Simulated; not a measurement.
## Where N_Ga puts its levels in the gap of GaN (P6_3mc)

Charge states of N_Ga in GaN (P6_3mc), set against the band edges. Model: a cell of 72 host atoms with 1 Ga taken out and 1 N put in.

Method: place-levels on r2SCAN runs: charge-transition levels and formation energies with image-charge correction and potential alignment at the atomic sites.

The experiments to compare with:

“Momentum selectivity and anisotropy effects in the nitrogen K-edge resonant inelastic X-ray scattering from GaN” (2004, arxiv:cond-mat/0412304) quotes from earlier work for GaN, wurtzite (quoted literature value, sample not specified): band gap (experimental optical band gap (direct, Gamma)) 3.4 eV [Rounded literature optical gap quoted in passing for comparison with the calculation …].

## 1. The starting structure

The cell holds 72 atoms: 35 Ga and 37 N. Cell: a = 9.549 Å, b = 9.549 Å, c = 10.367 Å, α = 90.0°, β = 90.0°, γ = 120.0°. It derives from GaN (space group P6_3mc). Nearest the centre at fractional (0.444, 0.556, 0.500): N34 at 0.00 Å, N43 at 1.95 Å, N11 at 1.95 Å, N35 at 1.95 Å, N40 at 1.95 Å, Ga9 at 3.18 Å, Ga41 at 3.18 Å, Ga33 at 3.18 Å.

Structure file:

```xyz
72
Lattice="9.5493 0.0000 0.0000 -4.7746 8.2699 0.0000 0.0000 0.0000 10.3672" Properties=species:S:1:pos:R:3 pbc="T T T"
Ga    1.5915    0.9189    2.5872
Ga    0.0000    1.8378    5.1790
N     1.5915    0.9189    4.5403
N     0.0000    1.8378    1.9485
Ga    1.5915    0.9189    7.7707
Ga    0.0000    1.8378   10.3625
N     1.5915    0.9189    9.7238
N     0.0000    1.8378    7.1320
Ga    0.0000    3.6755    2.5872
Ga   -1.5915    4.5944    5.1790
N     0.0000    3.6755    4.5403
N    -1.5915    4.5944    1.9485
Ga    0.0000    3.6755    7.7707
Ga   -1.5915    4.5944   10.3625
N     0.0000    3.6755    9.7238
N    -1.5915    4.5944    7.1320
Ga   -1.5915    6.4321    2.5872
Ga   -3.1831    7.3510    5.1790
N    -1.5915    6.4321    4.5403
N    -3.1831    7.3510    1.9485
Ga   -1.5915    6.4321    7.7707
Ga   -3.1831    7.3510   10.3625
N    -1.5915    6.4321    9.7238
N    -3.1831    7.3510    7.1320
Ga    4.7746    0.9189    2.5872
Ga    3.1831    1.8378    5.1790
N     4.7746    0.9189    4.5403
N     3.1831    1.8378    1.9485
Ga    4.7746    0.9189    7.7707
Ga    3.1831    1.8378   10.3625
N     4.7746    0.9189    9.7238
N     3.1831    1.8378    7.1320
Ga    3.1831    3.6755    2.5872
N     1.5915    4.5944    5.1790
N     3.1831    3.6755    4.5403
N     1.5915    4.5944    1.9485
Ga    3.1831    3.6755    7.7707
Ga    1.5915    4.5944   10.3625
N     3.1831    3.6755    9.7238
N     1.5915    4.5944    7.1320
Ga    1.5915    6.4321    2.5872
Ga    0.0000    7.3510    5.1790
N     1.5915    6.4321    4.5403
N     0.0000    7.3510    1.9485
Ga    1.5915    6.4321    7.7707
Ga    0.0000    7.3510   10.3625
N     1.5915    6.4321    9.7238
N     0.0000    7.3510    7.1320
Ga    7.9577    0.9189    2.5872
Ga    6.3662    1.8378    5.1790
N     7.9577    0.9189    4.5403
N     6.3662    1.8378    1.9485
Ga    7.9577    0.9189    7.7707
Ga    6.3662    1.8378   10.3625
N     7.9577    0.9189    9.7238
N     6.3662    1.8378    7.1320
Ga    6.3662    3.6755    2.5872
Ga    4.7746    4.5944    5.1790
N     6.3662    3.6755    4.5403
N     4.7746    4.5944    1.9485
Ga    6.3662    3.6755    7.7707
Ga    4.7746    4.5944   10.3625
N     6.3662    3.6755    9.7238
N     4.7746    4.5944    7.1320
Ga    4.7746    6.4321    2.5872
Ga    3.1831    7.3510    5.1790
N     4.7746    6.4321    4.5403
N     3.1831    7.3510    1.9485
Ga    4.7746    6.4321    7.7707
Ga    3.1831    7.3510   10.3625
N     4.7746    6.4321    9.7238
N     3.1831    7.3510    7.1320
```

Known beforehand: the electronic dielectric constant, (5.84, 5.84, 6.02), and the static one, (10.10, 10.10, 11.18), computed on the host (DFPT, PBEsol).

The cell's shortest repeat is 9.5 Å.

## 2. Charge states

A transition level is the Fermi level at which two charge states cost the same, so each charge needs its own total energy, at its own relaxed structure.

Each atom starts 0.05 Å or so off its site in a random direction: a symmetric start keeps its symmetry, and would miss off-centre moves and Jahn–Teller distortions. Forces are taken at one point at (¼, ¼, ¼). The cell holds 2 electrons more than the neutral one, with a uniform background that keeps it neutral on the whole.

One state's input; the others differ in charge, spin, start and seed, and in occupations where the table says so.

The input, qm2.relax/input.yaml:

```yaml
crystal:
  lattice:
    - [3.18308641, 0.0, 0.0]
    - [-1.5915432, 2.75663369, 0.0]
    - [0.0, 0.0, 5.18358056]
  atoms:
    - { symbol: Ga, position: [0.666667, 0.333333, 0.499108] }
    - { symbol: Ga, position: [0.333333, 0.666667, 0.999108] }
    - { symbol: "N", position: [0.666667, 0.333333, 0.875892] }
    - { symbol: "N", position: [0.333333, 0.666667, 0.375892] }
  supercell: [3, 3, 2]
  defects: [{ substitution: { at: 33, symbol: "N" } }]
total_charge: -2
basis:
  ecutwfc: 500
  xc_grid: 2
hamiltonian:
  xc: r2scan
kpoints:
  mp_grid: { grid: [1, 1, 1], shift: [0.25, 0.25, 0.25] }
scf:
  occupations: { method: fixed }
  max_iter: 100
output:
  forces: true
  charged_corrections:
    epsilon: [5.84, 5.84, 6.02]
    static_epsilon: [10.1, 10.1, 11.18]
    defect_position: [0.444444, 0.555556, 0.499554]
relax:
  f_tol: 0.02
  max_steps: 60
  random_displacement: { amplitude: 0.05, seed: 2351 }
checkpoint:
  write: "../qm2.relax.run"
  compress: false
  write_wavefunctions: true
  write_every: 100000
```

Launch:

```
> dft run input.yaml --threads 32 --pin off --max-ram 84787MiB --backend cuda --events-out ev --progress --plain --runs-dir out --max-vram 78GiB
```

Defect states can disperse in a cell of this size, so the energy is taken again at a 2×2×2 shifted mesh, on the relaxed structure.

The run of this state that the levels use, under r2SCAN:

The input, qm2.semi/input.yaml:

```yaml
crystal:
  checkpoint: "../qm2.relax.run"
  host: checkpoint
total_charge: -2
basis:
  ecutwfc: 500
  xc_grid: 2
hamiltonian:
  xc: r2scan
kpoints:
  mp_grid: { grid: [2, 2, 2], shift: [0.5, 0.5, 0.5] }
scf:
  occupations: { method: fixed }
  max_iter: 100
output:
  forces: true
  charged_corrections:
    epsilon: [5.84, 5.84, 6.02]
    static_epsilon: [10.1, 10.1, 11.18]
    defect_position: [0.444444, 0.555556, 0.499554]
  eigenvalues: true
  eigenstates: { localisation: true }
checkpoint:
  read: "../qm2.relax.run"
  write: "../qm2.semi.run"
  compress: false
  write_wavefunctions: false
  write_every: 100000
```

Relaxations under r2SCAN at one point at (¼, ¼, ¼); times on 1 × NVIDIA GB200 with 32 threads of Arm Neoverse V2, shared host:

```csv
charge,moment (μB),occupations,outcome,steps,largest displacement against the far atoms (Å),time
−2,0,fixed,converged,17,0.82,12 s
0,0,fixed,converged,17,0.54,12 s
```

Single points under r2SCAN at a 2×2×2 shifted mesh; times on 1 × NVIDIA GB200 with 32 threads of Arm Neoverse V2, shared host:

```csv
charge,moment (μB),occupations,outcome,time
−2,0,fixed,converged,2.9 s
0,0,fixed,converged,2.9 s
```

Relaxations under HSE06 at one point at (¼, ¼, ¼); times on 1 × NVIDIA GB200 with 32 threads of Arm Neoverse V2, shared host:

```csv
charge,moment (μB),occupations,outcome,steps,largest displacement against the far atoms (Å),time
0,0,fixed,converged,8,0.56,38 s
```

## 3. Placing the levels, r2SCAN

A charged cell interacts with its images and the background, and its potential has another zero than the host's. place-levels removes the first by a point-charge model, screened by the static dielectric constant since the ions have relaxed around the charge, and the second by comparing potentials at atoms far from the defect.

The host is a run of the defect-free crystal in the same cutoffs, grids and k-points, so that basis and sampling errors cancel in part in the differences. The host is run in a cell of 4 atoms on a matching mesh. Its band edges are searched through the zone by a band path, so the gap is smaller than, or equal to, that on the mesh. Chemical potentials are energies per atom of Ga (alpha-Ga (Cmce)) and N (N2 molecule), run with the same functional and cutoff.

The input, levels.semi.yaml:

```yaml
host:
  run: host.semi.run
states: [qm2.semi.run, qm1_M1.semi.run, q0.semi.run, qp1_M1.semi.run, qp2.semi.run]
geometry_from:
  qm2.semi.run: qm2.relax.run
  qm1_M1.semi.run: qm1_M1.relax.run
  q0.semi.run: q0.relax.run
  qp1_M1.semi.run: qp1_M1.relax.run
  qp2.semi.run: qp2.relax.run
  host.semi.run: host.relax.run
chemical_potentials:
  Ga:
    energy: -3790.266927
    dataset: "<sha256 of the dataset>"
  "N":
    energy: -384.812052
    dataset: "<sha256 of the dataset>"
```

Launch:

```
> dft place-levels levels.semi.yaml -- --threads 32 --pin off --max-ram 84787MiB
```

Numbers of over 12 decimals in the logs are rounded to 6 here.

Log:

```text
[... repeated set-up lines and file paths are left out, and long positions are rounded to six places ...]
(+2/+1) 0.124 eV beneath the valence edge, in the valence band
(+1/0) 0.808 eV above the valence edge, 1.543 eV under the conduction edge
(0/-1) 2.138 eV above the valence edge, 0.214 eV under the conduction edge
(-1/-2) 2.813 eV above the valence edge (+3.129 eV without the band-filling correction), in the conduction band
formation energy of charge +2: +7.329 eV with the Fermi level at the valence edge
formation energy of charge +1: +7.204 eV with the Fermi level at the valence edge
formation energy of charge 0: +8.012 eV with the Fermi level at the valence edge
formation energy of charge -1: +10.150 eV with the Fermi level at the valence edge
formation energy of charge -2: +12.963 eV with the Fermi level at the valence edge
  edges by r2scan, gap 2.351 eV; the host is sampled to repeats of 19.10 Å
  the defect's cells are sampled to repeats of 19.10 Å, like sampling
  charge +2: -146956.1573 eV with its correction of +0.431 eV, at epsilon [10.1, 10.1, 11.18], aligned at sites: -0.2042 eV, mean over 33 atomic sites at or beyond 4.77 Å from the defect at [0.4444, 0.5556, 0.4996], with +0.000000 for the charge's moments and [...]
  charge +1: -146946.7956 eV with its correction of +0.005 eV, at epsilon [10.1, 10.1, 11.18], aligned at sites: -0.2049 eV, mean over 33 atomic sites at or beyond 4.77 Å from the defect at [0.4444, 0.5556, 0.4996], with +0.010250 for the charge's moments and [...]
  charge 0: +0.000 eV for its dipole among its images, +0.228 omitted
  charge -1: -146924.8776 eV with its correction of +0.404 eV, at epsilon [10.1, 10.1, 11.18], aligned at sites: -0.1937 eV, mean over 33 atomic sites at or beyond 4.77 Å from the defect at [0.4444, 0.5556, 0.4996], with -0.032257 for the charge's moments and [...]
  charge -2: -146912.2620 eV with its correction of +1.185 eV, at epsilon [10.1, 10.1, 11.18], aligned at sites: -0.1727 eV, mean over 33 atomic sites at or beyond 4.77 Å from the defect at [0.4444, 0.5556, 0.4996], with -0.041609 for the charge's moments and [...]
  of states[4] (qp2.semi.run): how wide its charge is, is not read beside other atoms or cores, and a band state would take no correction. [...]
  of states[3] (qp1_M1.semi.run): how wide its charge is, is not read beside other atoms or cores, and a band state would take no correction. [...]
  of states[2] (q0.semi.run): the far atoms show a dipole or second moment of the defect's charge, for which the correction takes or leaves out 0.228 eV: further moments aren't read, and the relaxed atoms' own pattern can pass for one, so compare a larger cell
  of states[1] (qm1_M1.semi.run): how wide its charge is, is not read beside other atoms or cores, and a band state would take no correction. [...]
  of states[0] (qm2.semi.run): how wide its charge is, is not read beside other atoms or cores, and a band state would take no correction. [...]
```

The job ended after 0.27 s (32 threads of Arm Neoverse V2, shared host).

Levels between the charges placed, in eV above the valence top:

```csv
,gap (eV),(+2/+1),(+1/0),(0/−1),(−1/−2)
r2SCAN,2.35,-0.12,0.81,2.14,2.81
```

Corrections by state:

```csv
charge,moment (μB),image terms and alignment (eV),band filling (eV),ε used,"over the lowest of its charge, as the program ranks them, band filling apart (eV)"
+2,0.0,0.431,-,"principal values (10.10, 10.10, 11.18)",0.000
+1,1.0,0.005,-,"principal values (10.10, 10.10, 11.18)",0.000
0,0.0,0.000,-,-,0.000
−1,1.0,0.404,-,"principal values (10.10, 10.10, 11.18)",0.000
−2,0.0,1.185,-0.317,"principal values (10.10, 10.10, 11.18)",0.000
```

From the program's caveats on the states, each cut to its opening words:

- charge +2, +1 (1 μB), −1 (1 μB), −2: how wide its charge is, is not read beside other atoms or cores, and a band state would take no correction
- charge +2: its alignment with the host at atomic sites is doubtful: the mean over the far sites moves by -0.0588 eV from their farther parts to their nearer, more than [...]
- charge +1 (1 μB): the far atoms show a dipole or second moment of the defect's charge, for which the correction takes or leaves out 0.051 eV: further moments aren't read, and [...]
- charge +1 (1 μB), −1 (1 μB): flagged: stability check not made
- charge 0: the far atoms show a dipole or second moment of the defect's charge, for which the correction takes or leaves out 0.228 eV: further moments aren't read, and [...]
- charge −2: a band-filling correction moves a carrier to the host's band edge, which changes its energy by -0.317 eV
- charge −2: its alignment with the host at atomic sites is doubtful: the mean over the far sites moves by +0.1005 eV from their farther parts to their nearer, more than [...]
- charge −2: the far atoms show a dipole or second moment of the defect's charge, for which the correction takes or leaves out 0.083 eV: further moments aren't read, and [...]

The host's formation energy from the elements is -0.655 eV per atom; it sets how far the chemical potentials can move.

Limit set by the element alone; other compounds of these elements are not counted. Chemical potentials from the elements' reference states: Ga 0.00 eV, N -1.31 eV. Formation energies (Ga-rich), with the Fermi level at the valence top and at the conduction bottom (gap 2.35 eV):

```csv
charge,at valence top (eV),at conduction bottom (eV),correction included (eV)
+2,8.64,13.34,0.43
+1,8.51,10.86,0.01
0,9.32,9.32,0.00
−1,11.46,9.11,0.40
−2,14.27,9.57,0.87
```

Fermi level (eV), lowest formation energy (eV) and a bar from the least value:
```
     0.00       8.51 
     0.21       8.73 ########
     0.43       8.94 ################
     0.64       9.15 ########################
     0.85       9.32 ##############################
     1.07       9.32 ##############################
     1.28       9.32 ##############################
     1.50       9.32 ##############################
     1.71       9.32 ##############################
     1.92       9.32 ##############################
     2.14       9.32 ##############################
     2.35       9.11 ######################
```

Limit set by the element alone; other compounds of these elements are not counted. Chemical potentials from the elements' reference states: N 0.00 eV, Ga -1.31 eV. Formation energies (N-rich), with the Fermi level at the valence top and at the conduction bottom (gap 2.35 eV):

```csv
charge,at valence top (eV),at conduction bottom (eV),correction included (eV)
+2,6.02,10.72,0.43
+1,5.90,8.25,0.01
0,6.70,6.70,0.00
−1,8.84,6.49,0.40
−2,11.65,6.95,0.87
```

Fermi level (eV), lowest formation energy (eV) and a bar from the least value:
```
     0.00       5.90 
     0.21       6.11 ########
     0.43       6.32 ################
     0.64       6.54 ########################
     0.85       6.70 ##############################
     1.07       6.70 ##############################
     1.28       6.70 ##############################
     1.50       6.70 ##############################
     1.71       6.70 ##############################
     1.92       6.70 ##############################
     2.14       6.70 ##############################
     2.35       6.49 ######################
```

## 4. place-levels, HSE06

The input, levels.hyb.yaml:

```yaml
host:
  run: host.hyb.run
  levels_from: { run: edges.hyb.run }
states: [qm2.hyb.run, qm1_M1.hyb.run, q0.hyb.run, qp1_M1.hyb.run, qp2.hyb.run]
geometry_from:
  qm2.hyb.run: qm2.hrelax.run
  qm1_M1.hyb.run: qm1_M1.hrelax.run
  q0.hyb.run: q0.hrelax.run
  qp1_M1.hyb.run: qp1_M1.hrelax.run
  qp2.hyb.run: qp2.hrelax.run
  host.hyb.run: host.hrelax.run
chemical_potentials:
  Ga:
    energy: -3783.448542
    dataset: "<sha256 of the dataset>"
  "N":
    energy: -383.842267
    dataset: "<sha256 of the dataset>"
```

Launch:

```
> dft place-levels levels.hyb.yaml -- --threads 32 --pin off --max-ram 84787MiB
```

Log:

```text
Error: host: the mesh that the exchange of the run that gives the edges (the host's, or that of levels_from where one is named) is summed over does not fold onto the defect's, so that its edges are of another exchange supercell than the defect's energies are [...]
```

Run time: 0.2 s. Hardware: 32 threads.

The input was rejected at the start.

The program's message: “Error: host: the mesh that the exchange of the run that gives the edges (the host's, or that of levels_from where one is named) is summed over does not fold onto the defect's, so that its edges are of …”

(Part 1 of 2 ends here.)

[Logs are printed without paths, hosts, clocks, repeated set-up lines and the standing remarks that a program may print on its own settings, such as how far it seeks lower states.]

[Hosts, paths, dates, database ids (printed as entryN), source tags and the programs' standing remarks are cut or masked in the printed files.]

[Where a table of states has a column of steps, it counts the stored structures, which are thinned; the runs took as many ionic steps or more.]

[A defect's name tells the site on which it was built; relaxed atoms can leave that site.]

[For some hosts the program warned that the k-mesh of the response run may be too coarse for force constants and the static dielectric constant; such warnings are not shown here.]
